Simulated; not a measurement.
# Simulated XPS, UPS and emission spectra of PtTe2, part 3 of 4

What would valence photoemission of PtTe2 look like, and what sets its shape?

What experiments report for this system:
- Band energy, type-II Dirac point, binding energy below Fermi level: 0.8 eV (ARPES (earlier work); rounded literature ARPES value quoted in the introduction). Quoted in “Topological Type-II Dirac Fermions Approaching the Fermi Level in a Transition Metal Dichalcogenide NiTe2”, 2018, arxiv:1808.07610.
- Band energy, new 3D Dirac-like dispersion, seen near kz of D, relative to Fermi level: -1.4 eV (ARPES; flux-grown single crystal; Dirac-like feature marked by arrow in ARPES map; energy belongs to a kz near the bulk Dirac point D). “New three-dimensional dispersion in the type-II Dirac semimetals PtTe2 and PdTe2 revealed through Angle Resolved Photoemission Spectroscopy”, 2024, arxiv:2312.15371.
- Band energy, type-II Dirac point, depth below the Fermi level: 0.8 eV (observed value quoted from earlier work; Rounded literature value quoted in passing; depth is relative to the Fermi level, so it depends on the doping of the cited sample.). Quoted in “Defect-induced helicity dependent terahertz emission in Dirac semimetal PtTe2 thin films”, 2024, pmc:10960839.

unnamed code; DFT, PBE, plane-wave PAW, default files, scalar-relativistic (the session's first sound run).

So far. Step 2 (Self-consistent run, DOS and bands): At the Fermi level the DOS is 1.06 states/eV a cell, and on the broadened curves Te 5p holds 61 % of the total there.

The database entry behind the starting cell differs from later determinations by our own check (about 0.4 % short, ideal inner coordinate), so it need not match the best structure at ambient conditions.

## 4. With LDA

This step: DFT, LDA, plane-wave PAW, default files, scalar-relativistic (unnamed code).

The run is repeated with LDA on the same cell, to see how much the levels hang on the functional.

input.yaml

```yaml
crystal:
  lattice:
    - [4.01, 0.0, 0.0]
    - [-2.005, 3.4727618692, 0.0]
    - [0.0, 0.0, 5.201]
  atoms:
    - { symbol: Pt, position: [0.0, 0.0, 0.0] }
    - { symbol: Te, position: [0.6666666667, 0.3333333333, 0.75] }
    - { symbol: Te, position: [0.3333333333, 0.6666666667, 0.25] }
kpoints:
  mp_grid: { grid: [6, 6, 6] }
  band_path:
    path:
      - [[0.0, 0.0, 0.0], [0.5, 0.0, 0.0], [0.333333, 0.333333, 0.0], [0.0, 0.0, 0.0], [0.0, 0.0, 0.5], [0.5, 0.0, 0.5], [0.333333, 0.333333, 0.5], [0.0, 0.0, 0.5]]
      - [[0.5, 0.0, 0.5], [0.5, 0.0, 0.0]]
      - [[0.333333, 0.333333, 0.5], [0.333333, 0.333333, 0.0]]
    npoints: 10
scf:
  occupations: { method: fermi_dirac, width: 0.02 }
  n_extra_bands: 10
hamiltonian:
  xc: lda
  pseudopotentials: { kind: paw }
output:
  forces: true
  stress: true
  dos:
    projected: true
    de: 0.05
    e_range: [-30, 12]
    nscf_kmesh: { grid: [12, 12, 10] }
  fatbands: true
```

Launch:

```console
$ dft run input.yaml --threads 2 --pin off --max-ram 4096MiB --backend cpu --events-out ev --progress --plain --runs-dir out
```

Numbers of over 12 decimals in the logs are rounded to 6 here.

The program printed:

```text
[...]
Crystal: 3 atoms, lattice volume = 72.428 Å³
Basis set: ecut = 420 eV, 1409 PW (Γ)
Bands: 35, of which v1, the nominal top of the filled ones, is band 25 counted from 1 (24 counted from 0)
Symmetry: 12 space group operations
[...]
k-points: 34 of 216
[...]
SCF iter   1: F=—  HF=-25900.608211 eV  |F-HF|=—  |Δ(HF+E_count)|=         —  Δρ=5.88e-3  dr2=1.43e-2  ethr=1.77e-3  ⟨swp⟩=6.9  Hψ=5542  notcnv=0  defer=13
[...]
SCF iter   6: F=-25900.602983 eV  HF=-25900.602983 eV  |F-HF|=3.54e-9  |Δ(HF+E_count)|=   2.94e-8  Δρ=6.40e-6  dr2=2.71e-8  ethr=2.00e-10  ⟨swp⟩=10.4  Hψ=6197  notcnv=0
SCF 1 converged in 6 iterations: F = -25900.602983 eV  dr2 = 2.71e-8
[...]
SCF converged after 6 iterations
Free energy (F): -25900.602983 eV
[...]
Internal energy: -25900.600555 eV  (E = F + TS)
E sigma→0 (E₀):  -25900.601769 eV
Entropy (-TS):   -0.002428 eV (-0.809 meV/atom)
Fermi energy:    13.718834 eV
[...]
--- Forces (eV/Å), atoms counted from 1 ---
  atom   1  Pt     0.00000000     0.00000000     0.00000000
  atom   2  Te    -0.00000000    -0.00000000    -0.61539618
  atom   3  Te     0.00000000     0.00000000     0.61539618
  max |Σ_I F_I| component: 1.45e-19 eV/Å
--- Stress (GPa, compression-positive) ---
        2.018237       0.000000      -0.000000
       -0.000000       2.018237       0.000000
       -0.000000       0.000000       1.882938
  P = ⅓ Tr σ = 1.9731 GPa (19.731 kbar)
--- Band table (eV; the first three rows and the last of 34) ---
  k-point 0: bands = [... 21 lower, 11.0476, 13.1946, 13.1946, 14.9451, 14.9451, 15.1034, 16.4732, 18.0227, ... 6 higher]
  k-point 1: bands = [... 21 lower, 11.0835, 13.0184, 13.0184, 14.4362, 15.2172, 15.2172, 16.6570, 18.5116, ... 6 higher]
  k-point 2: bands = [... 21 lower, 11.2140, 12.7354, 12.7354, 13.1797, 15.7514, 15.7514, 17.2806, 19.0734, ... 6 higher]
  k-point 33: bands = [... 21 lower, 9.6646, 10.0696, 10.9747, 10.9747, 16.1975, 16.1975, 19.5751, 20.5388, ... 6 higher]
```

Run time: 11 s. Hardware: 2 threads of Arm Neoverse V2, shared host; peak memory 0.43 GiB; 21 s of CPU time.

Numbers from this step:

* free energy: -25900.6030 eV
* energy at zero smearing: -25900.6018 eV
* smearing term TS: 0.002428 eV
* Fermi energy: 13.72 eV
* pressure: 1.973 GPa
* share of occupied states in no projected shell: 0.0118 of the occupied states in the window
* DOS at the Fermi level: 1.058 states/eV/cell

Electronic bands along the path, in eV, zero at the Fermi level; # counts the bands kept:

```csv
point,#8,#9,#10,#11,#12,#13,#14,#15
Γ,-2.75,-0.61,-0.61,1.15,1.15,1.30,2.67,4.22
halfway,-3.53,-2.37,-1.93,-1.03,1.34,1.98,3.59,5.67
M,-3.69,-3.59,-3.51,-2.96,0.20,2.58,3.67,5.27
halfway,-3.74,-3.04,-2.91,-1.82,-0.03,1.10,3.23,5.11
K,-3.89,-2.21,-2.03,-2.03,-0.20,-0.20,2.79,6.41
halfway,-3.66,-2.63,-2.51,-0.12,0.65,1.55,3.75,5.20
Γ,-2.75,-0.61,-0.61,1.15,1.15,1.30,2.67,4.22
halfway,-2.67,-0.93,-0.93,0.02,1.68,1.68,3.12,5.08
A,-2.37,-1.43,-1.19,-1.19,2.25,2.25,4.01,5.01
halfway,-3.37,-1.64,-1.42,-1.00,0.72,0.83,3.35,5.09
L,-3.66,-3.39,-2.70,-0.83,0.60,1.34,4.21,4.23
halfway,-3.74,-3.68,-2.70,-2.13,1.64,2.16,4.62,5.19
H,-4.14,-3.73,-2.83,-2.83,2.40,2.40,5.78,6.74
halfway,-3.50,-1.95,-1.76,-1.31,0.29,1.57,4.41,5.01
A,-2.37,-1.43,-1.19,-1.19,2.25,2.25,4.01,5.01
jump to L,-3.66,-3.39,-2.70,-0.83,0.60,1.34,4.21,4.23
halfway,-3.67,-3.47,-3.17,-1.87,1.29,1.48,3.17,4.15
M,-3.69,-3.59,-3.51,-2.96,0.20,2.58,3.67,5.27
jump to H,-4.14,-3.73,-2.83,-2.83,2.40,2.40,5.78,6.74
halfway,-3.90,-3.12,-2.53,-2.53,1.05,1.05,4.22,6.58
K,-3.89,-2.21,-2.03,-2.03,-0.20,-0.20,2.79,6.41
```

Of the projections kept (Pt s, Pt d, Te s, Te p, not projected), the largest for each band there; the rest of the weight can lie on other orbitals:

| point | #8 | #9 | #10 | #11 | #12 | #13 | #14 | #15 |
| --- | --- | --- | --- | --- | --- | --- | --- | --- |
| Γ | Pt d 0.68 | Te p 0.95 | Te p 0.95 | Te p 0.70 | Te p 0.70 | Te p 0.91 | not projected 0.91 | Pt s 0.53 |
| M | Pt d 0.94 | Te p 0.97 | Te p 0.95 | Pt d 0.54 | Te p 0.52 | Te p 0.78 | not projected 0.34 | not projected 1.00 |
| K | Pt d 0.98 | Te p 0.95 | Te p 0.64 | Te p 0.64 | Te p 0.49 | Te p 0.49 | Pt s 0.46 | not projected 0.83 |
| Γ | Pt d 0.68 | Te p 0.95 | Te p 0.95 | Te p 0.70 | Te p 0.70 | Te p 0.91 | not projected 0.91 | Pt s 0.53 |
| A | Te p 0.88 | Te p 0.37 | Te p 0.98 | Te p 0.98 | Te p 0.74 | Te p 0.74 | not projected 1.00 | not projected 0.99 |
| L | Pt d 0.98 | Pt d 0.77 | Te p 0.95 | Te p 0.90 | Te p 0.70 | Te p 0.48 | not projected 0.95 | Te p 0.48 |

The DOS has structure finer than the step of the table below, so its rows give means over 1 eV, whole bins alone (the curve runs from -15.9 to 7.53 eV). Peaks (eV: height): total -12.0: 4.82, -5.5: 5.01, -4.3: 7.56, -3.7: 8.34; Pt 5d -5.9: 2.59, -4.3: 5.51, -3.7: 7.22; Te 5p -5.9: 1.81, -5.5: 2.03, -1.8: 1.81, 1.5: 1.70; Te 5s -12.0: 4.07; Pt 6s -6.9: 0.440, -5.4: 0.200, -3.7: 0.302, 3.6: 0.714.

* holds the states left over by the projection beside any projected weight of its own. DOS against E, zero at the Fermi level; means over each step; values in states/eV/cell:

```
E (eV)    total    Pt 5d    Te 5p    Te 5s    Pt 6s   Pt 6p*    Te 4d
   -15        0        0        0        0        0        0        0
   -14    0.388  0.00326   0.0236    0.255    0.105   3.2e-4   2.5e-5
   -13    0.949   0.0245   0.0750    0.714    0.132  0.00212   1.3e-4
   -12     2.38    0.216   0.0988     2.01   0.0442  0.00669   2.5e-4
   -11    0.287   0.0238  0.00659    0.255   9.2e-4  0.00139   2.7e-5
   -10        0        0        0        0        0        0        0
    -9        0        0        0        0        0        0        0
    -8  0.00140   2.6e-4   8.7e-4   2.4e-5   2.4e-4   5.8e-6   7.0e-7
    -7     1.35    0.312    0.789   0.0466    0.194  0.00894   7.3e-4
    -6     3.38     1.66     1.54   0.0704   0.0849   0.0238  0.00207
    -5     2.66     1.42    0.993    0.123   0.0943   0.0294  0.00166
    -4     4.17     3.18    0.750   0.0973   0.0941   0.0430  0.00190
    -3     2.72     1.27     1.25   0.0798   0.0714   0.0523   8.0e-4
    -2     2.15    0.602     1.40   0.0628   0.0180   0.0634   4.7e-4
    -1     1.21    0.165    0.954   0.0314  0.00961   0.0503   2.5e-4
     0     1.06    0.258    0.680   0.0605   0.0144   0.0433   3.5e-4
     1     1.87    0.416     1.27   0.0595   0.0290   0.0971   5.9e-4
     2     1.43    0.272     1.05   0.0203   0.0155   0.0644   2.7e-4
     3    0.421   0.0124    0.116   0.0107    0.136    0.145   1.8e-4
     4     1.54   0.0391    0.402   0.0303    0.407    0.659   4.6e-4
     5     1.66   0.0187    0.163   0.0256    0.192     1.26   1.7e-4
     6     1.53   0.0103   0.0485  0.00913   0.0507     1.41   4.5e-5
     7     2.20   0.0127   0.0734   0.0109   0.0662     2.03   6.5e-5
```

The two runs compared:

```
                               quantity  this run  base run  difference
DOS at the Fermi level (states/eV/cell)    1.0579    1.0593    -0.00140
```

## 5. Another set of PAW files

This step: DFT, PBE, plane-wave PAW, JTH files, scalar-relativistic (unnamed code).

Other PAW files test how much hangs on the potentials.

input.yaml, as its differences from that of step 4:

```diff
@@ -21,4 +21,4 @@
 hamiltonian:
-  xc: lda
-  pseudopotentials: { kind: paw }
+  xc: pbe
+  pseudopotentials: { kind: paw, source: jth }
 output:
```

The program printed:

```text
Warning: <dir> the checks of this Pt dataset prove no rule for summing its radial tables, as where they were carried onto another mesh than they were made on, and Gregory's rule is taken, under which a leading mesh point left out moves its sums only by what lay on the interval it spanned. That does not make them correct, and they differ from Quantum ESPRESSO's on this file; a re-export a fraction of a mesh step off can move them. hamiltonian.pseudopotentials.radial_quadrature: simpson_from_first_knot sums it by `pw.x`'s rule; on a PAW file no value gives `pw.x`'s numbers. What more to know: hamiltonian.pseudopotentials.radial_quadrature, in the input reference
Warning: <dir> the checks of this Te dataset prove no rule for summing its radial tables, as where they were carried onto another mesh than they were made on, and Gregory's rule is taken, under which a leading mesh point left out moves its sums only by what lay on the interval it spanned. That does not make them correct, and they differ from Quantum ESPRESSO's on this file; a re-export a fraction of a mesh step off can move them. hamiltonian.pseudopotentials.radial_quadrature: simpson_from_first_knot sums it by `pw.x`'s rule; on a PAW file no value gives `pw.x`'s numbers. What more to know: hamiltonian.pseudopotentials.radial_quadrature, in the input reference
[...]
Crystal: 3 atoms, lattice volume = 72.428 Å³
Basis set: ecut = 750 eV, 3353 PW (Γ), exchange–correlation on 72×72×96 points (8 copies of the dense FFT grid, shifted against one another)
Bands: 21, of which v1, the nominal top of the filled ones, is band 11 counted from 1 (10 counted from 0)
Symmetry: 12 space group operations
[...]
k-points: 34 of 216
[...]
SCF iter   1: F=—  HF=-20035.568422 eV  |F-HF|=—  |Δ(HF+E_count)|=         —  Δρ=5.21e-2  dr2=2.13e0  ethr=3.10e-3  ⟨swp⟩=11.4  Hψ=6732  notcnv=0  defer=3
[...]
SCF iter   8: F=-20035.145458 eV  HF=-20035.145458 eV  |F-HF|=1.29e-9  |Δ(HF+E_count)|=   4.91e-8  Δρ=2.98e-6  dr2=1.31e-8  ethr=4.55e-10  ⟨swp⟩=16.1  Hψ=5576  notcnv=0
SCF 1 converged in 8 iterations: F = -20035.145458 eV  dr2 = 1.31e-8
[...]
SCF converged after 8 iterations
Free energy (F): -20035.145458 eV
[...]
Internal energy: -20035.143034 eV  (E = F + TS)
E sigma→0 (E₀):  -20035.144246 eV
Entropy (-TS):   -0.002424 eV (-0.808 meV/atom)
Fermi energy:    10.372879 eV
[...]
--- Forces (eV/Å), atoms counted from 1 ---
  atom   1  Pt     0.00000000    -0.00000000     0.00000000
  atom   2  Te     0.00000000     0.00000000    -1.20178759
  atom   3  Te    -0.00000000     0.00000000     1.20178759
  max |Σ_I F_I| component: 4.63e-18 eV/Å
--- Stress (GPa, compression-positive) ---
       10.545577       0.000000       0.000000
       -0.000000      10.545577       0.000000
       -0.000000       0.000000       8.765175
  P = ⅓ Tr σ = 9.9521 GPa (99.521 kbar)
--- Band table (eV; the first three rows and the last of 34) ---
  k-point 0: bands = [... 7 lower, 7.6942, 9.8164, 9.8164, 11.5640, 11.5640, 11.7666, 13.1553, 14.8229, ... 6 higher]
  k-point 1: bands = [... 7 lower, 7.7298, 9.6460, 9.6460, 11.1107, 11.8409, 11.8409, 13.3513, 15.3140, ... 6 higher]
  k-point 2: bands = [... 7 lower, 7.8641, 9.3722, 9.3722, 9.8603, 12.3919, 12.3919, 14.0066, 15.7951, ... 6 higher]
  k-point 33: bands = [... 7 lower, 6.2886, 6.7115, 7.6176, 7.6176, 12.8594, 12.8594, 16.4073, 17.3334, ... 6 higher]
```

Elapsed: 17 s, on 2 threads; peak memory 0.51 GiB; 33 s of CPU time.

This step gave:

* free energy: -20035.1455 eV
* energy at zero smearing: -20035.1442 eV
* smearing term TS: 0.002424 eV
* Fermi energy: 10.37 eV
* pressure: 9.952 GPa
* share of occupied states in no projected shell: 0.0049 of the occupied states in the window
* DOS at the Fermi level: 1.067 states/eV/cell

The electronic bands at the labelled points (eV, zero at the Fermi level; # counts the bands kept):

| point | #8 | #9 | #10 | #11 | #12 | #13 | #14 | #15 |
| --- | --- | --- | --- | --- | --- | --- | --- | --- |
| Γ | -2.77 | -0.65 | -0.65 | 1.10 | 1.10 | 1.30 | 2.69 | 4.36 |
| halfway | -3.56 | -2.40 | -1.97 | -1.05 | 1.35 | 1.97 | 3.65 | 5.81 |
| M | -3.70 | -3.63 | -3.54 | -2.96 | 0.19 | 2.56 | 3.66 | 5.35 |
| halfway | -3.75 | -3.08 | -2.94 | -1.85 | -0.04 | 1.09 | 3.27 | 5.17 |
| K | -3.92 | -2.24 | -2.08 | -2.08 | -0.20 | -0.20 | 2.83 | 6.51 |
| halfway | -3.70 | -2.67 | -2.53 | -0.15 | 0.65 | 1.56 | 3.83 | 5.31 |
| Γ | -2.77 | -0.65 | -0.65 | 1.10 | 1.10 | 1.30 | 2.69 | 4.36 |
| halfway | -2.68 | -0.96 | -0.96 | 0.03 | 1.65 | 1.65 | 3.17 | 5.22 |
| A | -2.38 | -1.41 | -1.21 | -1.21 | 2.24 | 2.24 | 4.09 | 5.05 |
| halfway | -3.39 | -1.67 | -1.46 | -1.03 | 0.72 | 0.81 | 3.44 | 5.21 |
| L | -3.67 | -3.40 | -2.77 | -0.85 | 0.57 | 1.35 | 4.28 | 4.33 |
| halfway | -3.75 | -3.69 | -2.74 | -2.15 | 1.62 | 2.16 | 4.72 | 5.33 |
| H | -4.18 | -3.75 | -2.85 | -2.85 | 2.40 | 2.40 | 5.94 | 6.87 |
| halfway | -3.52 | -1.97 | -1.80 | -1.32 | 0.28 | 1.56 | 4.52 | 5.12 |
| A | -2.38 | -1.41 | -1.21 | -1.21 | 2.24 | 2.24 | 4.09 | 5.05 |
| jump to L | -3.67 | -3.40 | -2.77 | -0.85 | 0.57 | 1.35 | 4.28 | 4.33 |
| halfway | -3.68 | -3.49 | -3.22 | -1.87 | 1.27 | 1.45 | 3.21 | 4.22 |
| M | -3.70 | -3.63 | -3.54 | -2.96 | 0.19 | 2.56 | 3.66 | 5.35 |
| jump to H | -4.18 | -3.75 | -2.85 | -2.85 | 2.40 | 2.40 | 5.94 | 6.87 |
| halfway | -3.93 | -3.15 | -2.56 | -2.56 | 1.04 | 1.04 | 4.32 | 6.73 |
| K | -3.92 | -2.24 | -2.08 | -2.08 | -0.20 | -0.20 | 2.83 | 6.51 |

Of the projections kept (Pt s, Pt p, Pt d, Te s, Te p, not projected), the largest for each band there; the rest of the weight can lie on other orbitals:

```
point         #8         #9        #10        #11        #12        #13                 #14                 #15
    Γ  Pt d 0.70  Te p 0.90  Te p 0.90  Te p 0.67  Te p 0.67  Te p 0.92           Pt p 0.60           Pt s 0.53
    M  Pt d 0.94  Te p 0.91  Te p 0.87  Pt d 0.54  Te p 0.49  Te p 0.74  not projected 0.35           Pt p 0.68
    K  Pt d 0.98  Te p 0.85  Te p 0.57  Te p 0.57  Pt d 0.42  Pt d 0.42           Pt s 0.47  not projected 0.82
    Γ  Pt d 0.70  Te p 0.90  Te p 0.90  Te p 0.67  Te p 0.67  Te p 0.92           Pt p 0.60           Pt s 0.53
    A  Te p 0.85  Te p 0.37  Te p 0.96  Te p 0.96  Te p 0.69  Te p 0.69           Pt p 0.37           Pt p 0.85
    L  Pt d 0.98  Pt d 0.78  Te p 0.86  Te p 0.76  Te p 0.66  Te p 0.45           Te p 0.46           Pt p 0.43
```

The DOS has structure finer than the step of the table below, so its rows give means over 1 eV, whole bins alone (the curve runs from -15.9 to 7.62 eV). Peaks (eV: height): total -12.0: 4.80, -5.5: 4.87, -4.3: 7.56, -3.7: 7.85; Pt 5d -5.6: 2.54, -4.3: 5.57, -3.7: 6.66; Te 5p -5.9: 1.77, -5.5: 2.03, -4.4: 1.73, -1.9: 1.66; Te 5s -12.0: 3.54; Pt 6p -12.0: 0.665, 5.2: 0.681, 6.3: 0.711, 7.1: 0.799.

The DOS by E, zero at the Fermi level; means over each step; values in states/eV/cell:

```
E (eV)    total    Pt 5d    Te 5p   Te 5s   Pt 6p    Pt 6s
   -15        0        0        0       0       0        0
   -14    0.398  0.00281   0.0201   0.216  0.0767   0.0820
   -13    0.951   0.0197   0.0418   0.542   0.262   0.0847
   -12     2.35    0.182   0.0524    1.70   0.381   0.0375
   -11    0.299   0.0215  0.00567   0.236  0.0336  0.00147
   -10        0        0        0       0       0        0
    -9        0        0        0       0       0        0
    -8  0.00613  0.00105  0.00395  1.1e-4  2.5e-5   9.7e-4
    -7     1.47    0.335    0.859  0.0436  0.0390    0.187
    -6     3.44     1.61     1.53  0.0671   0.133   0.0866
    -5     2.59     1.36    0.960  0.0953  0.0612   0.0987
    -4     4.13     3.14    0.726  0.0776  0.0596    0.103
    -3     2.73     1.29     1.15  0.0796   0.116   0.0742
    -2     2.12    0.619     1.28  0.0733   0.117   0.0220
    -1     1.17    0.168    0.858  0.0420  0.0812   0.0117
     0     1.05    0.286    0.606  0.0780  0.0425   0.0173
     1     1.88    0.475     1.17  0.0880  0.0680   0.0327
     2     1.40    0.311    0.972  0.0321  0.0380   0.0162
     3    0.343   0.0110   0.0909  0.0124  0.0383    0.129
     4     1.50   0.0455    0.389  0.0558   0.244    0.509
     5     1.64   0.0242    0.251   0.104   0.432    0.226
     6     1.39   0.0117    0.101  0.0647   0.480   0.0349
     7     2.06   0.0142    0.161  0.0861   0.674   0.0380
```

Maxima picked by a test of local sharpness, so broad peaks and shoulders can be missing; peaks within 0.45 eV of a curve's cut are left out. Valence peaks, by row:

```
photon energy (eV)  binding energy (eV)  height (% of the maximum within 13 eV)  main shell  its share (%)
              21.2                  5.6                                   79.67       Pt 5d          52.13
              21.2                 4.35                                     100       Pt 5d          71.19
              21.2                 3.65                                   80.92       Pt 5d           82.2
              21.2                  2.8                                   57.04       Te 5p          53.43
              21.2                 1.85                                   46.35       Te 5p          71.26
              40.8                11.95                                   8.713       Pt 5d           76.4
              40.8                  5.6                                   59.48       Pt 5d          94.43
              40.8                  4.3                                     100       Pt 5d          97.56
              40.8                  3.7                                   92.61       Pt 5d          98.73
              1487                11.95                                   32.77       Te 5s           78.1
              1487                  5.6                                   66.14       Pt 5d          76.82
              1487                  4.3                                     100       Pt 5d          88.26
              1487                  3.7                                   88.77       Pt 5d          93.18
              5950                11.95                                   56.14       Te 5s          86.14
              5950                  5.6                                   68.27       Pt 5d          71.39
              5950                  4.3                                     100       Pt 5d          84.65
              5950                  3.7                                   87.77       Pt 5d          90.38
              5950                  1.9                                   31.85       Pt 5d          49.09
              9252                11.95                                   82.09       Te 5s          89.91
              9252                  5.6                                   70.37       Pt 5d          66.22
              9252                  4.3                                     100       Pt 5d          80.94
              9252                  3.7                                    86.8       Pt 5d           87.4
              9252                 2.85                                   48.03       Pt 5d          61.85
              9252                  1.9                                   34.41       Te 5p          45.36
```

Spectra as before, but with a recipe of its own (widths, and in some runs the light), which changes peak heights and what is resolved: Gaussian 0.2 eV, Lorentzian 0.2 eV plus 0 times the binding energy, linear light, analyser at 0°, Fermi edge at 300 K; some photon energies differ too.

Side by side:

| quantity | this run | base run | difference |
| --- | --- | --- | --- |
| DOS at the Fermi level (states/eV/cell) | 1.0665 | 1.0593 | 0.00720 |

(Part 3 of 4 ends here.)

[Logs are printed without paths, hosts, clocks, repeated set-up lines and the standing remarks that a program may print on its own settings, such as how far it seeks lower states.]

[Hosts, paths, dates, database ids (printed as entryN), source tags and the programs' standing remarks are cut or masked in the printed files.]

[Maps of the electrostatic potential energy from the unnamed code leave out the sawtooth potential of an applied field or a dipole correction, so their vacuum need not be flat; work functions include it.]

[Peak lists hold at most the 14 tallest peaks of each spectrum; further lines can be left out.]
